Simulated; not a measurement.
# Angle-resolved view of the (001) face of hcp Mg (8-atom slab)

Aim: the bands that angle-resolved photoemission would see on the (001) face of hcp Mg (8-atom slab), and the vacuum level.

What experiments report for this system:
- Work function, clean Mg(0001) work function: 3.84 eV (clean Mg surface, quoted literature value; literature value quoted for comparison; surface orientation of the measured sample not stated explicitly). Quoted in “O adsorption and incipient oxidation of the Mg(0001) surface”, 2003, arxiv:cond-mat/0307038.
- Relaxation, expansion of first interlayer distance relative to bulk spacing: 1.7 % (clean Mg(0001), quoted literature value; literature value quoted for comparison; temperature not stated). Quoted in “O adsorption and incipient oxidation of the Mg(0001) surface”, 2003, arxiv:cond-mat/0307038.

Main program and level: unnamed code; DFT, PBEsol, plane-wave PAW, scalar-relativistic; PAW set soft_1.

**1. The structure**

The cell holds 8 atoms: 8 Mg. Its edges and angles: a = 3.209 Å, b = 3.209 Å, c = 32.240 Å, α = 90.0°, β = 90.0°, γ = 60.0°. It derives from Mg. How the cell was made: stoichiometric; both faces alike; layers: 8. Regions: L1, 1 atom (1 Mg); L2, 1 atom (1 Mg); L3, 1 atom (1 Mg); rest, 5 atoms (5 Mg). Vacuum lies along c.

**2. Relaxing the atoms**

The cut or typed positions aren't at rest, and spectra shift with geometry, so the relaxation comes first. 2 atoms are held to stand for the bulk.

File input.yaml:

```yaml
crystal:
  lattice:
    - [3.209, 0.0, 0.0]
    - [1.6045, 2.7790755207, 0.0]
    - [0.0, 0.0, 32.239956]
  atoms:
    - { symbol: Mg, position: [0.0, 0.0, 0.782878116] }
    - { symbol: Mg, position: [0.666666667, 0.666666667, 0.702055797] }
    - { symbol: Mg, position: [0.0, 0.0, 0.621233478] }
    - { symbol: Mg, position: [0.666666667, 0.666666667, 0.540411159] }
    - { symbol: Mg, position: [0.0, 0.0, 0.459588841] }
    - { symbol: Mg, position: [0.666666667, 0.666666667, 0.378766522] }
    - { symbol: Mg, position: [0.0, 0.0, 0.297944203] }
    - { symbol: Mg, position: [0.666666667, 0.666666667, 0.217121884] }
kpoints:
  mp_grid: { grid: [12, 12, 1] }
scf:
  occupations: { method: fermi_dirac, width: 0.05 }
  n_extra_bands: 8
hamiltonian:
  xc: pbesol
  pseudopotentials: { kind: paw, paw: { folder: soft_1 }, xc_functional: pbe }
output:
  forces: true
  write_potential: true
  volumetric_format: []
relax:
  f_tol: 0.03
  max_steps: 45
  constraints: [{ sites: [3, 4] }]
```

Run with:

```console
> dft run input.yaml --threads 4 --pin off --max-ram 11264MiB --backend cpu --events-out ev --progress --plain --runs-dir out
```

Numbers of over 12 decimals in the logs are rounded to 6 here.

Output:

```text
scf.n_extra_bands = 8 over 40 filled bands (N_el = 80.0): the run solves 48 bands
Engine: dft, x86_64-unknown-linux-gnu
Pseudopotentials: kind: paw
Pseudopotential: Mg, paw, valence charge 10, recommended cutoff 420 eV (normal), soft_1/Mg.paw
Functional definition: PBEsol
  exchange = pbesol_x
  correlation = pbesol_c
Crystal: 8 atoms, lattice volume = 287.518 Å³
Basis set: ecut = 420 eV, 5687 PW (Γ), exchange–correlation on 48×48×432 points (8 copies of the dense FFT grid, shifted against one another)
Bands: 48, of which v1, the nominal top of the filled ones, is band 40 counted from 1 (39 counted from 0)
Symmetry: 12 space group operations
Space group: P-3m1 (ITA 164), of the structure as read, at distance tolerance 6.6e-5 Å
k-points: 19 of 144
Non-local potential: Mg, projectors of the file, l = 0: 3, l = 1: 2, l = 2: 1
PAW form: soft (Blöchl's): semilocal exchange-correlation on the pseudo side does not see the compensation charge
PAW frozen core: Mg, regenerated for the run's functional, and the local potential with it (the file was generated under x = pbe(κ = 0.804, μ = 0.219515), c = pbe(β = 0.066725))
PAW one-centre angular grid: Mg, 110 points (default); XC on 64 Gauss nodes
Initial density: superposition of atomic densities (neutral atoms: chi_scale 0, normalization atom)
Initial wavefunctions: pseudopotential atomic-orbital guess
Functional: x = pbesol(κ = 0.804, μ = 0.123457), c = pbesol(β = 0.046)
SCF iter   1: F=—  HF=-15295.997754 eV  |F-HF|=—  |Δ(HF+E_count)|=         —  Δρ=1.22e-2  dr2=3.93e0  ethr=3.10e-3  ⟨swp⟩=13.8  Hψ=5090  notcnv=0  defer=2
preconditioner: auto → LDOS  [metal: Δε(μ)=0.022 eV  Ē_g=4.921 eV  σ=0.050 eV  W_gap=0.11  n_scr=22 (ndim 8)  ℏωp=8.8 eV  f_vac=0.316  D(μ)=4.44/eV (n_scr^D=16)  β→1.0]
SCF iter   2: F=—  HF=-15295.701021 eV  |F-HF|=—  |Δ(HF+E_count)|=   2.97e-1  Δρ=4.02e-3  dr2=7.56e-2  ethr=3.10e-3  ⟨swp⟩=2.9  Hψ=1236  notcnv=0  defer=19
SCF iter   3: F=—  HF=-15295.704919 eV  |F-HF|=—  |Δ(HF+E_count)|=   3.90e-3  Δρ=1.08e-3  dr2=5.02e-3  ethr=9.45e-5  ⟨swp⟩=2.5  Hψ=1649  notcnv=0  defer=19
SCF iter   4: F=—  HF=-15295.703844 eV  |F-HF|=—  |Δ(HF+E_count)|=   1.07e-3  Δρ=2.99e-4  dr2=2.44e-4  ethr=6.28e-6  ⟨swp⟩=2.0  Hψ=1721  notcnv=0  defer=19
SCF iter   5: F=—  HF=-15295.703799 eV  |F-HF|=—  |Δ(HF+E_count)|=   4.46e-5  Δρ=5.73e-5  dr2=2.84e-5  ethr=3.06e-7  ⟨swp⟩=2.0  Hψ=1698  notcnv=0  defer=19
SCF iter   6: F=-15295.703798 eV  HF=-15295.703798 eV  |F-HF|=3.43e-7  |Δ(HF+E_count)|=   9.35e-7  Δρ=8.81e-6  dr2=6.78e-7  ethr=2.81e-8  ⟨swp⟩=11.6  Hψ=7575  notcnv=0
SCF 1 converged in 6 iterations: F = -15295.703798 eV  dr2 = 6.78e-7
  greatest PAW one-centre occupation: 1.000 electrons in one spin orbital (limit 2), on the Mg atom at site 6 (counted from 0), in its partial waves of l = 0
relax step   1: F+E_penalty+E_count = -15295.70379813 eV  Δ(F+E_penalty+E_count) = +0.000e0 eV  max|allowed force component| = 6.894e-2 eV/Å  Δτ_max = 0.0000 Å  (6 SCF iters, dr2 threshold 2.25e-5 eV, accepted)
Initial density: handed on by an earlier stage of this run
Initial wavefunctions: those handed on with the density
iter 1 solved again at ethr=1.27e-4 eV; its pass at ethr=3.10e-3 eV (dr2=1.02e-1 eV) is discarded
SCF iter   1: F=—  HF=-15295.722407 eV  |F-HF|=—  |Δ(HF+E_count)|=         —  Δρ=1.96e-3  dr2=8.17e-2  ethr=1.27e-4  ⟨swp⟩=1.9  Hψ=3507  notcnv=0  defer=17
preconditioner: auto → LDOS  [metal: Δε(μ)=0.067 eV  Ē_g=4.854 eV  σ=0.050 eV  W_gap=0.31  n_scr=22 (ndim 8)  ℏωp=8.8 eV  f_vac=0.329  D(μ)=4.16/eV (n_scr^D=16)  β→1.0]
SCF iter   2: F=—  HF=-15295.721141 eV  |F-HF|=—  |Δ(HF+E_count)|=   1.27e-3  Δρ=4.63e-4  dr2=4.39e-3  ethr=1.02e-4  ⟨swp⟩=2.1  Hψ=1035  notcnv=0  defer=17
SCF iter   3: F=—  HF=-15295.721009 eV  |F-HF|=—  |Δ(HF+E_count)|=   1.32e-4  Δρ=1.20e-4  dr2=3.55e-4  ethr=5.48e-6  ⟨swp⟩=2.1  Hψ=993  notcnv=0  defer=17
SCF iter   4: F=—  HF=-15295.721002 eV  |F-HF|=—  |Δ(HF+E_count)|=   7.65e-6  Δρ=2.44e-5  dr2=5.61e-6  ethr=4.44e-7  ⟨swp⟩=2.0  Hψ=1054  notcnv=0  defer=17
SCF iter   5: F=—  HF=-15295.721024 eV  |F-HF|=—  |Δ(HF+E_count)|=   2.22e-5  Δρ=6.72e-6  dr2=4.31e-7  ethr=7.01e-9  ⟨swp⟩=2.6  Hψ=1289  notcnv=0  defer=20
SCF iter   6: F=-15295.721024 eV  HF=-15295.721024 eV  |F-HF|=1.59e-8  |Δ(HF+E_count)|=   2.30e-8  Δρ=1.41e-6  dr2=2.05e-8  ethr=1.25e-10  ⟨swp⟩=10.2  Hψ=5788  notcnv=0
SCF 2 converged in 6 iterations: F = -15295.721024 eV  dr2 = 2.05e-8
  greatest PAW one-centre occupation: 1.000 electrons in one spin orbital (limit 2), on the Mg atom at site 5 (counted from 0), in its partial waves of l = 0
relax step   2: F+E_penalty+E_count = -15295.72102390 eV  Δ(F+E_penalty+E_count) = -1.723e-2 eV  max|allowed force component| = 8.605e-3 eV/Å  Δτ_max = 0.1460 Å  (6 SCF iters, accepted)
NSCF: frozen V_eff on 19 k-points
the band table was solved once a step of the walk had ended and its energy, with any forces and stress, was formed, with the checks that follow a solve (4626 applications of the Hamiltonian). They found nothing against the state; the energy, forces and stress were not computed again (output.eigenvalues in the input reference)
WARN: The output density's exchange-correlation potential varies sharply where the density is thin. Do not read a vacuum level from v_tot or v_xc, or from such a field of the output density. On a cell that repeats whose density bears no net charge and no dipole along the vacuum's axis use v_es (v_loc + v_h of the components); under efield.dipole_correction with no amplitude use v_es + v_field, which holds any externa [...]
SCF converged after 6 iterations
Free energy (F): -15295.721024 eV
Harris-Foulkes:  -15295.721024 eV  (|F-HF|=1.59e-8)
Internal energy: -15295.687381 eV  (E = F + TS)
E sigma→0 (E₀):  -15295.704202 eV
Entropy (-TS):   -0.033643 eV (-4.205 meV/atom)
Fermi energy:    2.241326 eV
--- Per-component energies (eV) ---
  E_band       = -3119.061724
  E_kinetic    = 551.932081
  E_local      = -61002.081183  (includes V_loc(G=0)·N_el)
  E_nonlocal   = 1568.319603
  E_hartree    = 28185.363395
  E_xc         = -203.987716
  E_vxc        = -264.314163  (∫ρ·V_xc dr)
  E_paw        = -2321.223169  (= ΣΔE_a)
  E_vpaw       = -343.634747  (= ΣTr[D̂ρ^β])
  E_aug_tail   = -0.001160  (compensation charges beyond the density's cutoff)
  E_ewald      = 17925.519870
  E_core_change = 0.470899  (= ΣΔE_core)
  E_smearing   = -0.033643  (= −TS)
  E_closure    = -0.000000  (closes the sum)
  Σ components = -15295.721024   (vs F -15295.721024, Δ=0.00e0)
--- Forces (eV/Å), atoms counted from 1 ---
  atom   1  Mg    -0.00000000     0.00000000    -0.00860545
  atom   2  Mg     0.00000000    -0.00000000     0.00186943
  atom   3  Mg     0.00000000     0.00000000    -0.00574357
  atom   4  Mg     0.00000000    -0.00000000    -0.08557546
  atom   5  Mg     0.00000000     0.00000000     0.08557546
  atom   6  Mg    -0.00000000    -0.00000000     0.00574357
  atom   7  Mg     0.00000000     0.00000000    -0.00186943
  atom   8  Mg    -0.00000000    -0.00000000     0.00860545
  max |Σ_I F_I| component: 2.89e-17 eV/Å
--- Band table (eV; the first three rows and the last of 19) ---
  k-point 0: bands = [... 36 lower, -2.7383, -1.9368, -0.9541, 0.1544, 1.0254, 2.4440, 3.6812, 4.7951, ... 4 higher]
  k-point 1: bands = [... 36 lower, -2.6050, -1.8044, -0.8228, 0.2853, 1.1505, 2.5706, 3.8065, 4.9204, ... 4 higher]
  k-point 2: bands = [... 36 lower, -2.2061, -1.4085, -0.4306, 0.6757, 1.5260, 2.9463, 4.1758, 5.2883, ... 4 higher]
  k-point 18: bands = [... 36 lower, 1.8722, 1.8747, 2.1922, 2.1922, 2.2502, 2.6108, 2.6108, 2.7231, ... 4 higher]
--- Relaxed structure (2 steps of the walk, 2 accepted, 0 SCFs on fresh bases) ---
  F+E_penalty+E_count = -15295.72102390 eV   max|allowed force component| = 8.605e-3 eV/Å
  atoms:
    - { symbol: Mg, position: [-6.93889390390723e-18, -6.938893903907228e-18, 0.778351] }
    - { symbol: Mg, position: [0.666667, 0.666667, 0.698094] }
    - { symbol: Mg, position: [-6.93889390390723e-18, -6.9388939039072276e-18, 0.619352] }
    - { symbol: Mg, position: [0.666667, 0.666667, 0.540411] }
    - { symbol: Mg, position: [-6.93889390390723e-18, -6.938893903907228e-18, 0.459589] }
    - { symbol: Mg, position: [0.666667, 0.666667, 0.380648] }
    - { symbol: Mg, position: [-6.93889390390723e-18, -6.938893903907228e-18, 0.301906] }
    - { symbol: Mg, position: [0.666667, 0.666667, 0.221649] }
```

Wall time 15 s (4 threads of Intel Xeon at 2.50GHz (Skylake/Cascade Lake), shared host); peak memory 0.72 GiB; 56 s of CPU time.

Step by step:

```tsv
step	energy less that of the first step (eV)	largest force component (eV/Å)
1	0.0000	0.0689
2	-0.0172	0.0086
```

Forces are held to the 12 operations that the run works with; a distortion that breaks them can't arise in this run.

The atoms that moved most (Å):

```tsv
atom	dx	dy	dz	length
Mg1	0.000	0.000	-0.146	0.146
Mg8	0.000	0.000	0.146	0.146
Mg2	0.000	0.000	-0.128	0.128
Mg7	0.000	0.000	0.128	0.128
Mg3	0.000	0.000	-0.061	0.061
Mg6	0.000	0.000	0.061	0.061
```

Numbers from this step:

| Property | Result |
| --- | --- |
| free energy | -15295.7210 eV |
| energy at zero smearing | -15295.7042 eV |
| smearing term TS | 0.03364 eV |
| Fermi energy | 2.241 eV |
| symmetry operations | 12 |
| work function, upper face | 3.738 eV |
| work function, lower face | 3.738 eV |

The relaxation ends 2.2 meV an atom lower, with a largest force component of 0.0086 eV/Å on the free atoms.

**3. Layer-resolved bands, DOS and potential**

The main run: bands along the zone's path, each state's share in the top and middle regions, the DOS and the planar potential.

File input.yaml:

```yaml
crystal:
  lattice:
    - [3.209, 0.0, 0.0]
    - [1.6045, 2.7790755207, 0.0]
    - [0.0, 0.0, 32.239956]
  atoms:
    - { symbol: Mg, position: [0.0, 0.0, 0.7783507667] }
    - { symbol: Mg, position: [0.6666666667, 0.6666666667, 0.698094266] }
    - { symbol: Mg, position: [0.0, 0.0, 0.6193520623] }
    - { symbol: Mg, position: [0.6666666667, 0.6666666667, 0.540411159] }
    - { symbol: Mg, position: [0.0, 0.0, 0.459588841] }
    - { symbol: Mg, position: [0.6666666667, 0.6666666667, 0.3806479377] }
    - { symbol: Mg, position: [0.0, 0.0, 0.301905734] }
    - { symbol: Mg, position: [0.6666666667, 0.6666666667, 0.2216492333] }
kpoints:
  mp_grid: { grid: [12, 12, 1] }
scf:
  occupations: { method: fermi_dirac, width: 0.05 }
  n_extra_bands: 11
hamiltonian:
  xc: pbesol
  pseudopotentials: { kind: paw, paw: { folder: soft_1 }, xc_functional: pbe }
output:
  forces: true
  write_potential: true
  volumetric_format: []
  dos:
    projected: true
    de: 0.05
    e_range: [-30, 12]
    method: { smearing: { sigma: 0.15, scheme: gaussian } }
  eigenstates:
    kpoints:
      - [-0.33333333, 0.33333333, 0.0]
      - [-0.36666667, 0.31666667, 0.0]
      - [-0.4, 0.3, 0.0]
      - [-0.43333333, 0.28333333, 0.0]
      - [-0.46666667, 0.26666667, 0.0]
      - [0.5, 0.25, 0.0]
      # [... 40 more points ...]
      - [-0.36666667, 0.26666667, 0.0]
      - [-0.35, 0.3, 0.0]
    e_range: [-8.0, 4.0]
    unfold:
      supercell_matrix: [[1, 0, 0], [0, 1, 0], [0, 0, 1]]
      layers:
        axis: 3
        edges: [0.097579, 0.261777, 0.459871, 0.540129, 0.738222, 0.90242]
```

Output:

```text
[...]
Crystal: 8 atoms, lattice volume = 287.518 Å³
Basis set: ecut = 420 eV, 5687 PW (Γ), exchange–correlation on 48×48×432 points (8 copies of the dense FFT grid, shifted against one another)
Bands: 51, of which v1, the nominal top of the filled ones, is band 40 counted from 1 (39 counted from 0)
Symmetry: 12 space group operations
[...]
k-points: 19 of 144
[...]
SCF iter   1: F=—  HF=-15296.031721 eV  |F-HF|=—  |Δ(HF+E_count)|=         —  Δρ=1.22e-2  dr2=3.93e0  ethr=3.10e-3  ⟨swp⟩=12.9  Hψ=5310  notcnv=0  defer=13
[...]
SCF iter   7: F=-15295.721024 eV  HF=-15295.721024 eV  |F-HF|=1.73e-8  |Δ(HF+E_count)|=   4.41e-8  Δρ=1.32e-6  dr2=2.49e-8  ethr=1.25e-10  ⟨swp⟩=20.9  Hψ=7366  notcnv=0
SCF 1 converged in 7 iterations: F = -15295.721024 eV  dr2 = 2.49e-8
[...]
NSCF: frozen V_eff on 48 k-points
[...]
SCF converged after 7 iterations
Free energy (F): -15295.721024 eV
[...]
Internal energy: -15295.687380 eV  (E = F + TS)
E sigma→0 (E₀):  -15295.704202 eV
Entropy (-TS):   -0.033644 eV (-4.205 meV/atom)
Fermi energy:    2.241314 eV
[...]
--- Forces (eV/Å), atoms counted from 1 ---
  atom   1  Mg     0.00000000     0.00000000    -0.00859628
  atom   2  Mg    -0.00000000    -0.00000000     0.00187005
  atom   3  Mg    -0.00000000     0.00000000    -0.00576800
  atom   4  Mg    -0.00000000    -0.00000000    -0.08554981
  atom   5  Mg    -0.00000000     0.00000000     0.08554981
  atom   6  Mg     0.00000000    -0.00000000     0.00576800
  atom   7  Mg     0.00000000     0.00000000    -0.00187005
  atom   8  Mg     0.00000000    -0.00000000     0.00859628
  max |Σ_I F_I| component: 1.85e-17 eV/Å
--- Band table (eV; the first three rows and the last of 19) ---
  k-point 0: bands = [... 36 lower, -2.7383, -1.9368, -0.9541, 0.1544, 1.0254, 2.4440, 3.6812, 4.7951, ... 7 higher]
  k-point 1: bands = [... 36 lower, -2.6050, -1.8044, -0.8228, 0.2852, 1.1505, 2.5706, 3.8065, 4.9204, ... 7 higher]
  k-point 2: bands = [... 36 lower, -2.2061, -1.4085, -0.4306, 0.6757, 1.5260, 2.9463, 4.1758, 5.2883, ... 7 higher]
  k-point 18: bands = [... 36 lower, 1.8722, 1.8746, 2.1922, 2.1922, 2.2502, 2.6108, 2.6108, 2.7230, ... 7 higher]
```

Elapsed: 20 s, on 4 threads; peak memory 0.85 GiB.

Reading the cycles: dr2 is the Hartree energy of the density residual (eV), the measure of convergence; HF is the Harris–Foulkes estimate of the energy, which meets the free energy F at convergence.

This step gave:

| Quantity | Value |
| --- | --- |
| zero of energy | Fermi level |
| share of occupied states in no projected shell | 0.2671 of the occupied states in the window |
| DOS at the Fermi level | 3.879 states/eV/cell |

A(k,E), total over k along the path and E. Zero: Fermi level.

Ten even steps from '_' (0.0 eV⁻¹) to '@' (9.8 eV⁻¹), each cell a mean:
```
==----====____..______..::....____....--::__::::--::::::----
------##--..____....__________....____..::--::..____::------
::--**==..__..______..........______..::----::::----..--::::
::----::______....______________....____==::::..__..--====::
==++++......______....______......____....::::::----..--++==
##%%....__....________......________..__::::--::::----..--##
@@::..__..__......________________..__..__--..::..__..--==@@
::::....______..__....______......__..__....==----======**--
__::........____..____......____....__..__..--======++##::__
__::::........____..::..__......____..__....::++**##++______
____::......__....____......______..__......::::::__________
____..::......____..__________....__......::::______________
______::::........__....::....____..__....::..______________
______..::..........__________....__....::::________________
________..::......__..........__......::::__________________
__________::::::......______..........::____________________
____________--::....__......__....::::..____________________
______________::::....::........::::..______________________
________________--::::::..::::::::..________________________
__________________::----::----::____________________________
______________________......________________________________
____________________________________________________________
```
Columns: k along the path (Å⁻¹) from 0 to 3.09; rows upwards: E (eV) from -7.7 to 2.65.

A(k,E), top over k along the path and E. Zero: Fermi level.

Values in eV⁻¹, 12 rows by 16 columns, each cell a mean:
```
0.56 0.81 0.37 0.15 0.21 0.14 0.27 0.20 0.17 0.21 0.33 0.35 0.39 0.30 0.26 0.50
0.54 0.48 0.17 0.15 0.10 0.22 0.23 0.23 0.11 0.18 0.25 0.49 0.31 0.32 0.45 0.44
0.81 0.30 0.18 0.13 0.12 0.21 0.18 0.20 0.19 0.08 0.22 0.38 0.36 0.43 0.47 0.81
0.48 0.21 0.15 0.21 0.20 0.03 0.03 0.02 0.11 0.20 0.19 0.23 0.34 0.38 0.52 0.60
0.12 0.27 0.18 0.15 0.23 0.20 0.22 0.21 0.21 0.16 0.15 0.23 0.65 0.70 0.41 0.10
0.02 0.23 0.21 0.16 0.11 0.20 0.20 0.22 0.14 0.17 0.20 0.30 0.23 0.17 0.03 0.01
0.00 0.11 0.29 0.22 0.14 0.16 0.17 0.16 0.15 0.18 0.24 0.25 0.03 0.01 0.00 0.00
0.00 0.01 0.21 0.26 0.22 0.20 0.17 0.19 0.21 0.25 0.26 0.08 0.00 0.00 0.00 0.00
0.00 0.00 0.04 0.25 0.28 0.21 0.23 0.21 0.25 0.27 0.14 0.01 0.00 0.00 0.00 0.00
0.00 0.00 0.00 0.06 0.25 0.30 0.21 0.24 0.29 0.15 0.01 0.00 0.00 0.00 0.00 0.00
0.00 0.00 0.00 0.00 0.05 0.16 0.22 0.21 0.09 0.01 0.00 0.00 0.00 0.00 0.00 0.00
0.00 0.00 0.00 0.00 0.00 0.01 0.01 0.01 0.00 0.00 0.00 0.00 0.00 0.00 0.00 0.00
```
Columns: k along the path (Å⁻¹) from 0 to 3.09; rows upwards: E (eV) from -7.7 to 2.65.

(Part 1 of 2 ends here.)

[Logs are printed without paths, hosts, clocks, repeated set-up lines and the standing remarks that a program may print on its own settings, such as how far it seeks lower states.]

[Hosts, paths, dates, database ids (printed as entryN), source tags and the programs' standing remarks are cut or masked in the printed files.]

[Maps of the electrostatic potential energy from the program leave out the sawtooth potential of an applied field or a dipole correction, so their vacuum need not be flat; work functions include it.]
